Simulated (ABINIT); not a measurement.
# RbCl (Pm-3m): G0W0 with ABINIT, start to end

Aim: the G0W0 gap of RbCl (Pm-3m) on LDA, step by step.

Program: ABINIT 10.8.3. Level of theory: LDA and many-body steps on it, plane waves. Results are calculated unless marked as measured.

Report form: the programs' logs are mostly left out.

### Step 1. The starting structure

The structure is cubic, space group Pm-3m (No. 221). Conventional cell: a = 3.936 Å, b = 3.936 Å, c = 3.936 Å, α = 90.00°, β = 90.00°, γ = 90.00°. Nearest to Rb lie 8 Cl at 3.41 Å. Cl has 8 Rb at 3.41 Å nearest. Farther neighbours and most contacts between anions are not listed.

The cell and positions are those that the Materials Project relaxed with its own functionals (PBE, PBE+U or r2SCAN), kept fixed. This is not the form that RbCl usually takes at ambient conditions.

### Step 2. Ground state

This step: ABINIT 10.8.3; DFT, LDA, plane waves, norm-conserving pseudopotentials.

The ground-state density comes first.

The input, run.abi:

```
acell 3*1.0 Angstrom
rprim 
  3.935970510000 0.000000000000 0.000000000000
  0.000000000000 3.935970510000 0.000000000000
  0.000000000000 0.000000000000 3.935970510000
ntypat 2
znucl 37 17
natom 2
typat 1 2
xred 
  0.000000000000 0.000000000000 0.000000000000
  0.500000000000 0.500000000000 0.500000000000
pp_dirpath "pseudos"
pseudos "Rb.upf, Cl.upf"
ecut 24
ngkpt 6 6 6
nshiftk 1
shiftk 0 0 0
kptopt 1
chksymbreak 0
nband 13
occopt 1
tolvrs 1e-10
nstep 60
prtwf 0
optforces 0
optstress 0
indata_prefix "in"
outdata_prefix "out"
tmpdata_prefix "tmp"
```

The run is started by

```sh
$ OMP_NUM_THREADS=1 mpirun -n 4 abinit run.abi > log
```

Run time: 18 s. Hardware: 4 MPI ranks of AMD EPYC 7571, shared host; peak memory 0.3 GiB.

Numbers from this step:

| Quantity | Value |
| --- | --- |
| total energy | -1187.7837 eV |
| gap | 4.523 eV |
| k of the valence top | 0.5, 0.5, 0 |
| k of the conduction bottom | 0, 0, 0 |
| least direct gap | 4.620 eV |

The gap is indirect, with the least direct gap 0.10 eV higher.

### Step 3. Bands along the symmetry lines

Levels along a band path, at the cheap level, show where the edges lie and whether the meshes to come will hold them.

The input, run.abi:

```
acell 3*1.0 Angstrom
rprim 
  3.935970510000 0.000000000000 0.000000000000
  0.000000000000 3.935970510000 0.000000000000
  0.000000000000 0.000000000000 3.935970510000
ntypat 2
znucl 37 17
natom 2
typat 1 2
xred 
  0.000000000000 0.000000000000 0.000000000000
  0.500000000000 0.500000000000 0.500000000000
pp_dirpath "pseudos"
pseudos "Rb.upf, Cl.upf"
ecut 24
iscf -2
irdden 1
kptopt 0
nkpt 50
kpt 
  0.00000000 0.00000000 0.00000000
  0.00000000 0.06250000 0.00000000
  0.00000000 0.12500000 0.00000000
  0.00000000 0.18750000 0.00000000
  0.00000000 0.25000000 0.00000000
  0.00000000 0.31250000 0.00000000
  0.00000000 0.37500000 0.00000000
  0.00000000 0.43750000 0.00000000
  0.00000000 0.50000000 0.00000000
  0.06250000 0.50000000 0.00000000
  0.12500000 0.50000000 0.00000000
  0.18750000 0.50000000 0.00000000
  0.25000000 0.50000000 0.00000000
  0.31250000 0.50000000 0.00000000
  0.37500000 0.50000000 0.00000000
  0.43750000 0.50000000 0.00000000
  0.50000000 0.50000000 0.00000000
  0.43750000 0.43750000 0.00000000
  0.37500000 0.37500000 0.00000000
  0.31250000 0.31250000 0.00000000
  0.25000000 0.25000000 0.00000000
  0.18750000 0.18750000 0.00000000
  0.12500000 0.12500000 0.00000000
  0.06250000 0.06250000 0.00000000
  0.00000000 0.00000000 0.00000000
  0.06250000 0.06250000 0.06250000
  0.12500000 0.12500000 0.12500000
  0.18750000 0.18750000 0.18750000
  0.25000000 0.25000000 0.25000000
  0.31250000 0.31250000 0.31250000
  0.37500000 0.37500000 0.37500000
  0.43750000 0.43750000 0.43750000
  0.50000000 0.50000000 0.50000000
  0.43750000 0.50000000 0.43750000
  0.37500000 0.50000000 0.37500000
  0.31250000 0.50000000 0.31250000
  0.25000000 0.50000000 0.25000000
  0.18750000 0.50000000 0.18750000
  0.12500000 0.50000000 0.12500000
  0.06250000 0.50000000 0.06250000
  0.00000000 0.50000000 0.00000000
  0.50000000 0.50000000 0.50000000
  0.50000000 0.50000000 0.43750000
  0.50000000 0.50000000 0.37500000
  0.50000000 0.50000000 0.31250000
  0.50000000 0.50000000 0.25000000
  0.50000000 0.50000000 0.18750000
  0.50000000 0.50000000 0.12500000
  0.50000000 0.50000000 0.06250000
  0.50000000 0.50000000 0.00000000
istwfk *1
nband 15
nbdbuf 2
tolwfr 1e-08
nstep 40
prtwf 0
prtvol 0
indata_prefix "in"
outdata_prefix "out"
tmpdata_prefix "tmp"
```

Wall time 25 s (4 MPI ranks); peak memory 0.29 GiB.

Numbers from this step:

```yaml
gap: 4.523 eV
k_of_the_valence_top: 0.5, 0.5, 0
k_of_the_conduction_bottom: 0, 0, 0
least_direct_gap: 4.620 eV
```

The gap is 4.523 eV, as in the run before at this level.

The electronic bands at the labelled points (eV, zero at the top of the highest filled band; v1 is the highest filled band, c1 the lowest empty one):

```csv
point,v4,v3,v2,v1,c1,c2,c3,c4
Γ,-8.39,-0.10,-0.10,-0.10,4.52,5.93,5.93,10.83
halfway,-8.36,-0.96,-0.15,-0.15,5.87,6.42,7.15,10.53
X,-8.32,-1.61,-0.21,-0.21,7.29,7.81,7.97,9.49
halfway,-8.29,-1.24,-0.57,-0.11,6.63,7.29,8.85,9.41
M,-8.27,-0.86,-0.86,0.00,5.84,6.64,8.64,8.64
halfway,-8.32,-0.95,-0.55,-0.13,6.37,6.96,8.04,9.51
Γ,-8.39,-0.10,-0.10,-0.10,4.52,5.93,5.93,10.83
halfway,-8.50,-0.73,-0.67,-0.67,7.37,8.08,8.08,8.65
R,-8.73,-1.27,-1.27,-1.27,9.31,9.31,9.31,9.53
halfway,-8.53,-1.14,-0.79,-0.48,7.45,7.85,8.09,9.24
X,-8.32,-1.61,-0.21,-0.21,7.29,7.81,7.97,9.49
jump to R,-8.73,-1.27,-1.27,-1.27,9.31,9.31,9.31,9.53
halfway,-8.51,-1.07,-1.07,-0.71,7.20,8.06,8.71,8.71
M,-8.27,-0.86,-0.86,0.00,5.84,6.64,8.64,8.64
```

### Step 4. Empty states on the mesh, 2×2×2 mesh, 37 bands

The sums over transitions need many empty states on a uniform mesh; this step solves for them.

The input, run.abi:

```
acell 3*1.0 Angstrom
rprim 
  3.935970510000 0.000000000000 0.000000000000
  0.000000000000 3.935970510000 0.000000000000
  0.000000000000 0.000000000000 3.935970510000
ntypat 2
znucl 37 17
natom 2
typat 1 2
xred 
  0.000000000000 0.000000000000 0.000000000000
  0.500000000000 0.500000000000 0.500000000000
pp_dirpath "pseudos"
pseudos "Rb.upf, Cl.upf"
ecut 24
ngkpt 2 2 2
nshiftk 1
shiftk 0 0 0
kptopt 1
chksymbreak 0
iscf -2
irdden 1
istwfk *1
nband 37
nbdbuf 4
tolwfr 1e-09
nstep 60
prtvol 0
indata_prefix "in"
outdata_prefix "out"
tmpdata_prefix "tmp"
```

Elapsed: 11 s, on 4 MPI ranks; peak memory 0.27 GiB; 43 s of CPU time.

This step gave:

| Item | Value |
| --- | --- |
| gap | 4.523 eV |
| k of the valence top | 0.5, 0.5, 0 |
| k of the conduction bottom | 0, 0, 0 |
| least direct gap | 4.620 eV |
| k points computed | 4 |
| lowest point of the top converged band, above the valence top | 27.69 eV |

On this mesh the gap is 4.523 eV.

### Step 5. Screening, 2×2×2 mesh, 33 bands, screening to 87.1 eV

The RPA dielectric matrix is built and inverted for each q.

This step: RPA screening on LDA, plane waves, norm-conserving pseudopotentials.

Changes to run.abi since step 4:

```diff
@@ -20,10 +20,11 @@
 chksymbreak 0
-iscf -2
-irdden 1
 istwfk *1
-nband 37
-nbdbuf 4
-tolwfr 1e-09
-nstep 60
-prtvol 0
+occopt 1
+irdwfk 1
+optdriver 3
+nband 33
+ecuteps 3.2
+inclvkb 2
+awtr 1
+symchi 1
 indata_prefix "in"
```

It took 6.3 s on 4 MPI ranks; peak memory 0.36 GiB.

Numbers from this step:

```
ε∞ with local fields, on this mesh, along the program's q direction : 3.130
the same without local fields                                       : 3.616
plasma frequency                                                    : 19.02 eV
plane waves in the screening matrix                                 : 93
```

Local fields lower ε∞ by 13 %. On a Γ-centred mesh this coarse the value itself is usually too large, while a short band sum pulls it down.

### Step 6. Self-energy, 2×2×2 mesh, 33 bands, screening to 87.1 eV

The self-energy is evaluated for the states that the input lists, and the levels follow from it, in one-shot runs by the linearised quasiparticle equation.

This step: G0W0 on LDA, plane waves, norm-conserving pseudopotentials.

Changes to run.abi since step 5:

```diff
@@ -23,8 +23,17 @@
 irdwfk 1
-optdriver 3
+optdriver 4
 nband 33
+gwcalctyp 0
+ecutsigx 24
+symsigma 1
+nkptgw 2
+kptgw 
+  0.5000000000 0.5000000000 0.0000000000
+  0.0000000000 0.0000000000 0.0000000000
+bdgw 
+  6 10
+  6 11
 ecuteps 3.2
-inclvkb 2
-awtr 1
-symchi 1
+irdscr 1
+ppmodel 1
 indata_prefix "in"
```

It took 6.4 s on 4 MPI ranks; peak memory 0.4 GiB.

Numbers from this step:

```
G0W0 gap on the points computed              : 7.26 eV
starting gap on the mesh                     : 4.523 eV
k of the valence top                         : 0.5, 0.5, 0
k of the conduction bottom                   : 0, 0, 0
Z at the valence top                         : 0.806
Z at the conduction bottom                   : 0.859
least direct G0W0 gap on the computed points : 7.352 eV
```

The gap on the mesh goes from 4.52 eV to 7.26 eV, a correction of +2.74 eV.

Limits: finite bands, cutoff and mesh; no spin-orbit coupling; coarse k mesh. v1 is the top filled band, c1 the lowest empty one. The levels before and after the correction (eV, zero at the valence-band top of each column):

```csv
,conduction bottom,valence top
Kohn-Sham,4.52,0.00
G0W0,7.26,0.00
```

```csv
,level,energy (eV)
Kohn-Sham,(0.5 0.5 0) v3-v2,-0.864
Kohn-Sham,(0.5 0.5 0) v1,0.000
Kohn-Sham,(0.5 0.5 0) c1,5.837
Kohn-Sham,(0.5 0.5 0) c2,6.638
Kohn-Sham,Γ v3-v1,-0.097
Kohn-Sham,Γ c1,4.523
Kohn-Sham,Γ c2-c3,5.927
G0W0,(0.5 0.5 0) v3-v2,-0.908
G0W0,(0.5 0.5 0) v1,0.000
G0W0,(0.5 0.5 0) c1,8.757
G0W0,(0.5 0.5 0) c2,9.704
G0W0,Γ v3-v1,-0.092
G0W0,Γ c1,7.260
G0W0,Γ c2-c3,8.913
```

### Step 7. Where the time went

Times are wall times on 4 MPI ranks of AMD EPYC 7571, shared host, good to a factor of about two.

```csv
step,time,share,memory (GiB)
ground state,18 s,27 %,0.3
bands along the symmetry lines,25 s,38 %,0.29
empty states on the mesh,11 s,16 %,0.27
screening,6.3 s,9 %,0.36
self-energy,6.4 s,10 %,0.4
```

### Step 8. Summary of results

```json
{
  "LDA gap": "4.52 eV, indirect",
  "G0W0 gap on the mesh": "7.26 eV",
  "GW settings": "2×2×2 mesh, 33 bands, screening to 87.1 eV, Godby-Needs plasmon pole",
  "known limits": "not at the basis limit; no spin-orbit coupling; coarse k mesh"
}
```

G0W0 moves the gap on the mesh from 4.52 eV to 7.26 eV (+2.74 eV), with Z of 0.81 and 0.86 at the edges. Local fields lower the RPA ε∞ on this mesh from 3.62 to 3.13; a Γ-centred mesh this coarse tends to raise both, most where the direct gap is narrow, while a short band sum lowers them. Only 2 of the mesh's irreducible points were corrected, so a valley elsewhere could overtake. Bands and cutoff are finite, so the gap is not at the basis limit. The miss can reach some tenths of an eV and take either sign; the mesh is an error of its own. In the G0W0 run levels were corrected at 2 k points alone, so a gap called «on the mesh» is the least over those, and an edge elsewhere would be missed. The 2×2×2 mesh is coarse for this cell, which bears on the long-range parts of exchange and screening. The many-body steps are scalar-relativistic: spin-orbit coupling is not in them.

[Paths, hosts, dates, memory and timing lines, banners, echoed tables and standing remarks are left out of the program output.]

[Logs are printed without paths, hosts, clocks, repeated set-up lines and the standing remarks that a program may print on its own settings, such as how far it seeks lower states.]

[Runs of the session that timed out or met a known fault of the program may be left out.]

[Hosts, paths, dates, database ids (printed as entryN), source tags and the programs' standing remarks are cut or masked in the printed files.]

[G0W0 gaps are taken among the corrected bands and points alone; a level outside them can change the order at an edge.]

[Where the unnamed code stands beside ABINIT at settings called matched, ABINIT's density can come from a denser mesh and the files from another edition; pairs whose starting gaps differed by over 0.03 eV were left out, so agreement reads better than it is.]
